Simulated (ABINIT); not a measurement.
# A GW chain in ABINIT: ZnSe (Stilleite), part 2 of 3

Aim: the G0W0 gap of ZnSe (Stilleite) on PBE with spin-orbit coupling, step by step.

ABINIT 10.8.3; PBE and many-body steps on it, plane waves. Known limits of the many-body steps: not at the basis limit; screening head approximate; coarse k mesh.

So far. Step 2 (Ground state): The gap is direct, at Γ.

### 3. Bands along the symmetry lines

Level of this step: DFT, PBE with spin-orbit coupling, plane waves, norm-conserving pseudopotentials (ABINIT).

Levels along a band path, at the cheap level, show where the edges lie and whether the meshes to come will hold them.

The input, run.abi:

```
acell 3*1.0 Angstrom
rprim 
  -0.000000000000 2.833800000000 2.833800000000
  2.833800000000 -0.000000000000 2.833800000000
  2.833800000000 2.833800000000 0.000000000000
ntypat 2
znucl 30 34
natom 2
typat 1 2
xred 
  0.000000000000 0.000000000000 0.000000000000
  0.250000000000 0.250000000000 0.250000000000
pp_dirpath "pseudos"
pseudos "Zn.upf, Se.upf"
ecut 48
nspinor 2
iscf -2
irdden 1
kptopt 0
nkpt 26
kpt 
  0.00000000 0.00000000 0.00000000
  -0.12500000 -0.12500000 0.00000000
  -0.25000000 -0.25000000 0.00000000
  -0.37500000 -0.37500000 0.00000000
  -0.50000000 -0.50000000 0.00000000
  -0.46875000 -0.46875000 0.06250000
  -0.43750000 -0.43750000 0.12500000
  -0.40625000 -0.40625000 0.18750000
  -0.37500000 -0.37500000 0.25000000
  -0.37500000 0.00000000 0.37500000
  -0.28125000 0.00000000 0.28125000
  -0.18750000 0.00000000 0.18750000
  -0.09375000 0.00000000 0.09375000
  0.00000000 0.00000000 0.00000000
  0.00000000 0.00000000 0.12500000
  0.00000000 0.00000000 0.25000000
  0.00000000 0.00000000 0.37500000
  0.00000000 0.00000000 0.50000000
  -0.12500000 -0.06250000 0.43750000
  -0.25000000 -0.12500000 0.37500000
  -0.37500000 -0.18750000 0.31250000
  -0.50000000 -0.25000000 0.25000000
  -0.50000000 -0.31250000 0.18750000
  -0.50000000 -0.37500000 0.12500000
  -0.50000000 -0.43750000 0.06250000
  -0.50000000 -0.50000000 0.00000000
istwfk *1
nband 64
nbdbuf 10
tolwfr 1e-07
nstep 50
prtwf 0
prtvol 0
indata_prefix "in"
outdata_prefix "out"
tmpdata_prefix "tmp"
```

Launch:

```console
> OMP_NUM_THREADS=1 mpirun -n 4 abinit run.abi > log
```

Numbers of over 12 decimals in the logs are rounded to 6 here.

Log:

```text
.Version 10.8.3 of ABINIT. v10.8.2 released Aug 2026.

 Symmetries : space group F-4 3 m (#216); Bravais cF (face-center cubic)
[... echo of the input left out ...]
== DATASET  1 ==================================================================
-   mpi_nproc: 4, omp_nthreads: 1 (-1 if OMP is not activated)

--- !DatasetInfo
iteration_state: {dtset: 1, }
dimensions: {natom: 2, nkpt: 26, mband: 64, nsppol: 1, nspinor: 2, nspden: 1, mpw: 4910, }
cutoff_energies: {ecut:  48.0, pawecutdg:  -1.0, }
electrons: {nelect:   4.40000000E+01, charge:   0.00000000E+00, occopt:   1.00000000E+00, tsmear:   1.00000000E-02, }

 Real(R)+Recip(G) space primitive vectors, cartesian coordinates (Bohr,Bohr^-1):
 R(1)=  0.0000000  5.3551059  5.3551059  G(1)= -0.0933688  0.0933688  0.0933688
 R(2)=  5.3551059  0.0000000  5.3551059  G(2)=  0.0933688 -0.0933688  0.0933688
 R(3)=  5.3551059  5.3551059  0.0000000  G(3)=  0.0933688  0.0933688 -0.0933688
 Unit cell volume ucvol=  3.0713845E+02 bohr^3
 Angles (23,13,12)=  6.00000000E+01  6.00000000E+01  6.00000000E+01 degrees

 getcut: wavevector=  0.0000  0.0000  0.0000  ngfft=  48  48  48
         ecut(hartree)=     48.000   => boxcut(ratio)=   2.03223

--- Pseudopotential description ------------------------------------------------
- Zn Generated using ONCVPSP code by D. R. Hamann
- 30.00000  20.00000  180423                  znucl, zion, pspdat
12 -101130 2 -1 1326                          pspcod,pspxc,lmax,lloc,mmax
     nproj     2     2     2     0
     spin-orbit psp
        nprojso     4     2     0
  pspatm : epsatm=   26.68859788
         --- l  ekb(1:nproj) -->
             0   -1.530235    2.829985
             1   -4.630505   -1.324275
             2   -6.942072   -2.556321
  spin-orbit 1    0.128701    0.053066   -0.000484   -0.000046
  spin-orbit 2    0.010712    0.007350
 pspatm: atomic psp has been read  and splines computed

- Se Generated using ONCVPSP code by D. R. Hamann
- 34.00000  24.00000  180506                  znucl, zion, pspdat
12 -101130 2 -1 1214                          pspcod,pspxc,lmax,lloc,mmax
     nproj     2     2     2     0
     spin-orbit psp
        nprojso     4     3     0
  pspatm : epsatm=   25.40007005
         --- l  ekb(1:nproj) -->
[...]
spin-orbit 1    0.229742    0.110085   -0.000668   -0.000080
  spin-orbit 2    0.019957    0.015212   -0.000061
 pspatm: atomic psp has been read  and splines computed

--------------------------------------------------------------------------------

================================================================================
 prteigrs : about to open file out_EIG
 Non-SCF case, kpt    1 (  0.00000  0.00000  0.00000), residuals and eigenvalues=
  3.46E-08  5.28E-08  2.39E-08  3.75E-08  2.47E-08  4.72E-08  2.18E-08  6.60E-08
  6.98E-08  7.45E-08  2.06E-08  4.19E-08  1.12E-08  2.59E-08  4.22E-08  8.39E-08
[...]
6.5389E-01  6.5389E-01  6.7476E-01  6.7476E-01
 Non-SCF case, kpt    3 ( -0.25000 -0.25000  0.00000), residuals and eigenvalues=
[...]
7.1428E-01  7.1428E-01  7.2555E-01  7.2555E-01
[...]
Non-SCF case, kpt   25 ( -0.50000 -0.43750  0.06250), residuals and eigenvalues=
[...]
Non-SCF case, kpt   26 ( -0.50000 -0.50000  0.00000), residuals and eigenvalues=
[...]
5.4605E-01  5.4605E-01  5.6708E-01  5.6708E-01  5.6789E-01  5.6789E-01
  6.6715E-01  6.6715E-01  6.8483E-01  6.8483E-01  6.8508E-01  6.8508E-01
[...]
--- !ResultsGS
iteration_state: {dtset: 1, }
comment   : Summary of ground state results
lattice_vectors:
- [ -0.0000000,   5.3551059,   5.3551059, ]
- [  5.3551059,  -0.0000000,   5.3551059, ]
- [  5.3551059,   5.3551059,   0.0000000, ]
lattice_lengths: [   7.57326,    7.57326,    7.57326, ]
lattice_angles: [ 60.000,  60.000,  60.000, ] # degrees, (23, 13, 12)
lattice_volume:   3.0713845E+02
convergence: {deltae:  0.000E+00, res2:  0.000E+00, residm:  9.938E-08, diffor:  0.000E+00, }
etotal    :  -5.47285541E+02
entropy   :   0.00000000E+00
fermie    :   1.57803722E-01
cartesian_stress_tensor: null
pressure_GPa: null
xred      :
- [  0.0000E+00,   0.0000E+00,   0.0000E+00, Zn]
- [  2.5000E-01,   2.5000E-01,   2.5000E-01, Se]
cartesian_forces: null
force_length_stats: {min: null, max: null, mean: null, }

 Integrated electronic density in atomic spheres:
 ------------------------------------------------
 Atom  Sphere_radius  Integrated_density
[...]
================================================================================

 ----iterations are completed or convergence reached----

 Mean square residual over all n,k,spin=   45.204E-09; max=  99.378E-09
 reduced coordinates (array xred) for    2 atoms
       0.000000000000      0.000000000000      0.000000000000
       0.250000000000      0.250000000000      0.250000000000

 cartesian coordinates (angstrom) at end:
    1      0.000000     0.000000     0.000000
    2      1.416900     1.416900     1.416900
 length scales=  1.889726125908  1.889726125908  1.889726125908 bohr
              =  1.000000000000  1.000000000000  1.000000000000 angstroms
 prteigrs : about to open file out_EIG
 Eigenvalues (hartree) for nkpt=  26  k points:
 kpt#   1, nband= 64, wtk=  1.00000, kpt=  0.0000  0.0000  0.0000 (reduced coord)
[...]
kpt#   2, nband= 64, wtk=  1.00000, kpt= -0.1250 -0.1250  0.0000 (reduced coord)
[...]
kpt#   3, nband= 64, wtk=  1.00000, kpt= -0.2500 -0.2500  0.0000 (reduced coord)
[...]
kpt#  25, nband= 64, wtk=  1.00000, kpt= -0.5000 -0.4375  0.0625 (reduced coord)
[...]
kpt#  26, nband= 64, wtk=  1.00000, kpt= -0.5000 -0.5000  0.0000 (reduced coord)
[...]
0.54605    0.54605    0.56708    0.56708    0.56789    0.56789    0.66715    0.66715
   0.68483    0.68483    0.68508    0.68508    0.70373    0.70373    0.80217    0.80222

== END DATASET(S) ==============================================================
================================================================================

 -outvars: echo values of variables after computation  --------
            nband          64
             nkpt          26
          spgroup         216
 [... the other variables as echoed above ...]

 Calculation completed.
```

Wall time 74 s (4 MPI ranks of Arm Neoverse V2, shared host); peak memory 0.55 GiB; 4.9 min of CPU time.

Numbers from this step:

```yaml
gap: 1.164 eV
k_of_the_valence_top: 0, 0, 0
k_of_the_conduction_bottom: 0, 0, 0
least_direct_gap: 1.164 eV
```

The gap is 1.164 eV, as in the run before at this level.

Electronic bands along the path, in eV, zero at the top of the highest filled band:

| point | band 41 | band 42 | band 43 | band 44 | band 45 | band 46 | band 47 | band 48 |
| --- | --- | --- | --- | --- | --- | --- | --- | --- |
| Γ | 0.00 | 0.00 | 0.00 | 0.00 | 1.16 | 1.16 | 5.59 | 5.59 |
| halfway | -1.47 | -1.47 | -1.28 | -1.28 | 3.80 | 3.80 | 3.91 | 3.91 |
| X | -2.40 | -2.40 | -2.23 | -2.23 | 2.86 | 2.86 | 3.34 | 3.34 |
| halfway | -2.73 | -2.67 | -2.20 | -2.19 | 3.12 | 3.14 | 3.91 | 3.96 |
| U | -3.27 | -3.16 | -1.91 | -1.91 | 3.46 | 3.46 | 5.42 | 5.53 |
| jump to K | -3.27 | -3.16 | -1.91 | -1.91 | 3.46 | 3.46 | 5.42 | 5.53 |
| halfway | -1.91 | -1.83 | -0.62 | -0.61 | 3.63 | 3.70 | 5.80 | 5.88 |
| Γ | 0.00 | 0.00 | 0.00 | 0.00 | 1.16 | 1.16 | 5.59 | 5.59 |
| halfway | -0.72 | -0.72 | -0.49 | -0.48 | 2.62 | 2.62 | 6.27 | 6.27 |
| L | -1.11 | -1.11 | -0.88 | -0.88 | 2.42 | 2.42 | 6.23 | 6.23 |
| halfway | -2.58 | -2.49 | -1.61 | -1.56 | 4.07 | 4.14 | 5.42 | 5.43 |
| W | -3.00 | -2.82 | -2.77 | -2.75 | 5.26 | 5.36 | 5.44 | 5.51 |
| halfway | -2.72 | -2.61 | -2.51 | -2.50 | 3.74 | 3.76 | 4.13 | 4.20 |
| X | -2.40 | -2.40 | -2.23 | -2.23 | 2.86 | 2.86 | 3.34 | 3.34 |

### 4. Empty states on the mesh, 4×4×4 mesh, 186 bands

The sums over transitions need many empty states on a uniform mesh; this step solves for them.

The input, run.abi:

```
acell 3*1.0 Angstrom
rprim 
  -0.000000000000 2.833800000000 2.833800000000
  2.833800000000 -0.000000000000 2.833800000000
  2.833800000000 2.833800000000 0.000000000000
ntypat 2
znucl 30 34
natom 2
typat 1 2
xred 
  0.000000000000 0.000000000000 0.000000000000
  0.250000000000 0.250000000000 0.250000000000
pp_dirpath "pseudos"
pseudos "Zn.upf, Se.upf"
ecut 48
nspinor 2
ngkpt 4 4 4
nshiftk 1
shiftk 0 0 0
kptopt 1
chksymbreak 0
iscf -2
irdden 1
istwfk *1
nband 186
nbdbuf 16
tolwfr 1e-09
nstep 60
prtvol 0
indata_prefix "in"
outdata_prefix "out"
tmpdata_prefix "tmp"
```

Log:

```text
.Version 10.8.3 of ABINIT. v10.8.2 released Aug 2026.

 Symmetries : space group F-4 3 m (#216); Bravais cF (face-center cubic)
[... echo of the input left out ...]
== DATASET  1 ==================================================================
-   mpi_nproc: 4, omp_nthreads: 1 (-1 if OMP is not activated)

--- !DatasetInfo
iteration_state: {dtset: 1, }
dimensions: {natom: 2, nkpt: 8, mband: 186, nsppol: 1, nspinor: 2, nspden: 1, mpw: 4910, }
cutoff_energies: {ecut:  48.0, pawecutdg:  -1.0, }
electrons: {nelect:   4.40000000E+01, charge:   0.00000000E+00, occopt:   1.00000000E+00, tsmear:   1.00000000E-02, }

 Real(R)+Recip(G) space primitive vectors, cartesian coordinates (Bohr,Bohr^-1):
 R(1)=  0.0000000  5.3551059  5.3551059  G(1)= -0.0933688  0.0933688  0.0933688
 R(2)=  5.3551059  0.0000000  5.3551059  G(2)=  0.0933688 -0.0933688  0.0933688
 R(3)=  5.3551059  5.3551059  0.0000000  G(3)=  0.0933688  0.0933688 -0.0933688
 Unit cell volume ucvol=  3.0713845E+02 bohr^3
 Angles (23,13,12)=  6.00000000E+01  6.00000000E+01  6.00000000E+01 degrees

 getcut: wavevector=  0.0000  0.0000  0.0000  ngfft=  48  48  48
         ecut(hartree)=     48.000   => boxcut(ratio)=   2.03223

--- Pseudopotential description ------------------------------------------------
- Zn Generated using ONCVPSP code by D. R. Hamann
- 30.00000  20.00000  180423                  znucl, zion, pspdat
12 -101130 2 -1 1326                          pspcod,pspxc,lmax,lloc,mmax
     nproj     2     2     2     0
     spin-orbit psp
        nprojso     4     2     0
  pspatm : epsatm=   26.68859788
         --- l  ekb(1:nproj) -->
             0   -1.530235    2.829985
             1   -4.630505   -1.324275
             2   -6.942072   -2.556321
  spin-orbit 1    0.128701    0.053066   -0.000484   -0.000046
  spin-orbit 2    0.010712    0.007350
 pspatm: atomic psp has been read  and splines computed

- Se Generated using ONCVPSP code by D. R. Hamann
- 34.00000  24.00000  180506                  znucl, zion, pspdat
12 -101130 2 -1 1214                          pspcod,pspxc,lmax,lloc,mmax
     nproj     2     2     2     0
     spin-orbit psp
        nprojso     4     3     0
  pspatm : epsatm=   25.40007005
         --- l  ekb(1:nproj) -->
[...]
spin-orbit 1    0.229742    0.110085   -0.000668   -0.000080
  spin-orbit 2    0.019957    0.015212   -0.000061
 pspatm: atomic psp has been read  and splines computed

--------------------------------------------------------------------------------

================================================================================
 prteigrs : about to open file out_EIG
 Non-SCF case, kpt    1 (  0.00000  0.00000  0.00000), residuals and eigenvalues=
  2.65E-10  9.97E-10  5.62E-11  8.39E-11  1.01E-10  1.49E-10  1.26E-10  1.40E-10
  2.59E-10  3.73E-10  2.60E-10  3.47E-10  1.99E-10  3.62E-10  4.99E-10  5.43E-10
  1.05E-10  7.01E-10  1.21E-10  8.37E-10  6.10E-10  7.30E-10  4.04E-11  6.12E-10
[...]
2.17E-04  6.54E-04
 -7.4597E+00 -7.4597E+00 -5.3821E+00 -5.3821E+00 -5.1663E+00 -5.1663E+00
 -5.1663E+00 -5.1663E+00 -4.4482E+00 -4.4482E+00 -2.8399E+00 -2.8399E+00
 -2.7273E+00 -2.7273E+00 -2.7273E+00 -2.7273E+00 -1.5884E+00 -1.5884E+00
[...]
2.8672E+00  2.8672E+00  2.8688E+00  2.8688E+00  2.9263E+00  2.9264E+00
  2.9265E+00  2.9265E+00  2.9817E+00  2.9825E+00  2.9834E+00  2.9858E+00
 prteigrs : prtvol=0 or 1, do not print more k-points.

--- !ResultsGS
iteration_state: {dtset: 1, }
comment   : Summary of ground state results
lattice_vectors:
- [ -0.0000000,   5.3551059,   5.3551059, ]
- [  5.3551059,  -0.0000000,   5.3551059, ]
- [  5.3551059,   5.3551059,   0.0000000, ]
lattice_lengths: [   7.57326,    7.57326,    7.57326, ]
lattice_angles: [ 60.000,  60.000,  60.000, ] # degrees, (23, 13, 12)
lattice_volume:   3.0713845E+02
convergence: {deltae:  0.000E+00, res2:  0.000E+00, residm:  9.972E-10, diffor:  0.000E+00, }
etotal    :  -5.47285541E+02
entropy   :   0.00000000E+00
fermie    :   1.57803722E-01
cartesian_stress_tensor: null
pressure_GPa: null
xred      :
- [  0.0000E+00,   0.0000E+00,   0.0000E+00, Zn]
- [  2.5000E-01,   2.5000E-01,   2.5000E-01, Se]
cartesian_forces: null
force_length_stats: {min: null, max: null, mean: null, }

 Integrated electronic density in atomic spheres:
 ------------------------------------------------
 Atom  Sphere_radius  Integrated_density
[...]
================================================================================

 ----iterations are completed or convergence reached----

 Mean square residual over all n,k,spin=   35.538E-11; max=  99.723E-11
 reduced coordinates (array xred) for    2 atoms
       0.000000000000      0.000000000000      0.000000000000
       0.250000000000      0.250000000000      0.250000000000

 cartesian coordinates (angstrom) at end:
    1      0.000000     0.000000     0.000000
    2      1.416900     1.416900     1.416900
 length scales=  1.889726125908  1.889726125908  1.889726125908 bohr
              =  1.000000000000  1.000000000000  1.000000000000 angstroms
 prteigrs : about to open file out_EIG
 Eigenvalues (hartree) for nkpt=   8  k points:
 kpt#   1, nband=186, wtk=  0.01563, kpt=  0.0000  0.0000  0.0000 (reduced coord)
[...]
2.71547    2.71547    2.71547    2.71547    2.86715    2.86716    2.86716    2.86716
   2.86881    2.86882    2.92632    2.92636    2.92645    2.92649    2.98166    2.98248
   2.98340    2.98578
 prteigrs : prtvol=0 or 1, do not print more k-points.

== END DATASET(S) ==============================================================
================================================================================

 -outvars: echo values of variables after computation  --------
            nband         186
             nkpt           8
          spgroup         216
 [... the other variables as echoed above ...]

 Calculation completed.
```

The job ended after 2 min (4 MPI ranks; peak memory 0.6 GiB).

Numbers from this step:

```yaml
gap: 1.164 eV
k_of_the_valence_top: 0, 0, 0
k_of_the_conduction_bottom: 0, 0, 0
least_direct_gap: 1.164 eV
k_points_computed: 8
lowest_point_of_the_top_converged_band_above_the_valence_top: 64.4028 eV
```

On this mesh the gap is 1.164 eV.

### 5. Screening, 4×4×4 mesh, 170 bands, screening to 133.3 eV

The RPA dielectric matrix is built and inverted for each q.

This step: RPA screening on PBE with spin-orbit coupling, plane waves, norm-conserving pseudopotentials.

Edit run.abi of step 4 so:

```diff
@@ -21,10 +21,11 @@
 chksymbreak 0
-iscf -2
-irdden 1
 istwfk *1
-nband 186
-nbdbuf 16
-tolwfr 1e-09
-nstep 60
-prtvol 0
+occopt 1
+irdwfk 1
+optdriver 3
+nband 170
+ecuteps 4.9
+inclvkb 0
+awtr 1
+symchi 1
 indata_prefix "in"
```

Log:

```text
.Version 10.8.3 of ABINIT. v10.8.2 released Aug 2026.

 Symmetries : space group F-4 3 m (#216); Bravais cF (face-center cubic)
[... echo of the input left out ...]
== DATASET  1 ==================================================================
-   mpi_nproc: 4, omp_nthreads: 1 (-1 if OMP is not activated)

--- !DatasetInfo
iteration_state: {dtset: 1, }
dimensions: {natom: 2, nkpt: 8, mband: 170, nsppol: 1, nspinor: 2, nspden: 1, mpw: 4910, }
cutoff_energies: {ecut:  48.0, pawecutdg:  -1.0, }
electrons: {nelect:   4.40000000E+01, charge:   0.00000000E+00, occopt:   1.00000000E+00, tsmear:   1.00000000E-02, }

 SCREENING: Calculation of the susceptibility and dielectric matrices

 Based on a program developped by R.W. Godby, V. Olevano, G. Onida, and L. Reining.
 Incorporated in ABINIT by V. Olevano, G.-M. Rignanese, and M. Torrent.
.Using double precision arithmetic ; gwpc =  8

[... cell and pseudopotentials left out ...]
--------------------------------------------------------------------------------

 ==== K-mesh for the wavefunctions ====
 Number of points in the irreducible wedge :     8
[... list of points left out ...]
 Together with 24 symmetry operations and time-reversal symmetry
 yields    64 points in the full Brillouin Zone.

 ==== Q-mesh for the screening function ====
 Number of points in the irreducible wedge :     8
[... list of points left out ...]
 Together with 24 symmetry operations and time-reversal symmetry
 yields    64 points in the full Brillouin Zone.

 setmesh: FFT mesh size selected  =    32x   32x   32
          total number of points  =        32768

 vcoul_init : cutoff-mode = AUXILIARY_FUNCTION
 q-points for optical limit:   1
     1)      0.000010    0.000020    0.000030

- screening: taking advantage of time-reversal symmetry
- Maximum band index for partially occupied states nbvw = 44
- Remaining bands to be divided among processors   nbcw = 126
- Number of bands treated by each node ~31

 Number of electrons calculated from density =   44.0000; Expected =   44.0000
 average of density, n =  0.143258
 r_s =    1.1856
 omega_plasma =   36.5103 [eV]

 calculating chi0 at frequencies [eV] :
  1    0.000000E+00    0.000000E+00
  2    0.000000E+00    3.651025E+01

--------------------------------------------------------------------------------
  q-point number  1        q = ( 0.000000, 0.000000, 0.000000) [r.l.u.]
--------------------------------------------------------------------------------
[... chi0 elements left out ...]
 For q-point:  0.000010 0.000020 0.000030
  dielectric constant =  17.6254
  dielectric constant without local fields =  18.8336

  Average fulfillment of the sum rule on Im[epsilon] for q-point    1 :     28.78  [%]
[... wings left out ...]
  q-point number  2        q = ( 0.250000, 0.000000, 0.000000) [r.l.u.]
--------------------------------------------------------------------------------
[... chi0 elements left out ...]
  Average fulfillment of the sum rule on Im[epsilon] for q-point    2 :     34.95  [%]

 [... 6 further q-points ...]
```

Wall time 4.6 min (4 MPI ranks); peak memory 3.1 GiB.

Numbers from this step:

- ε∞ with local fields, on this mesh, along the program's q direction: 17.63
- the same without local fields: 18.83
- plasma frequency: 36.51 eV
- plane waves in the screening matrix: 169

Local fields lower ε∞ by 6 %. On a Γ-centred mesh this coarse the value itself is usually too large, while a short band sum pulls it down.

[end of part 2 of 3]

[Paths, hosts, dates, memory and timing lines, banners, echoed tables and standing remarks are left out of the program output.]

[Logs are printed without paths, hosts, clocks, repeated set-up lines and the standing remarks that a program may print on its own settings, such as how far it seeks lower states.]

[Runs of the session that timed out or met a known fault of the program may be left out.]

[Hosts, paths, dates, database ids (printed as entryN), source tags and the programs' standing remarks are cut or masked in the printed files.]

[G0W0 gaps are taken among the corrected bands and points alone; a level outside them can change the order at an edge.]

[Where the unnamed code stands beside ABINIT at settings called matched, ABINIT's density can come from a denser mesh and the files from another edition; pairs whose starting gaps differed by over 0.03 eV were left out, so agreement reads better than it is.]
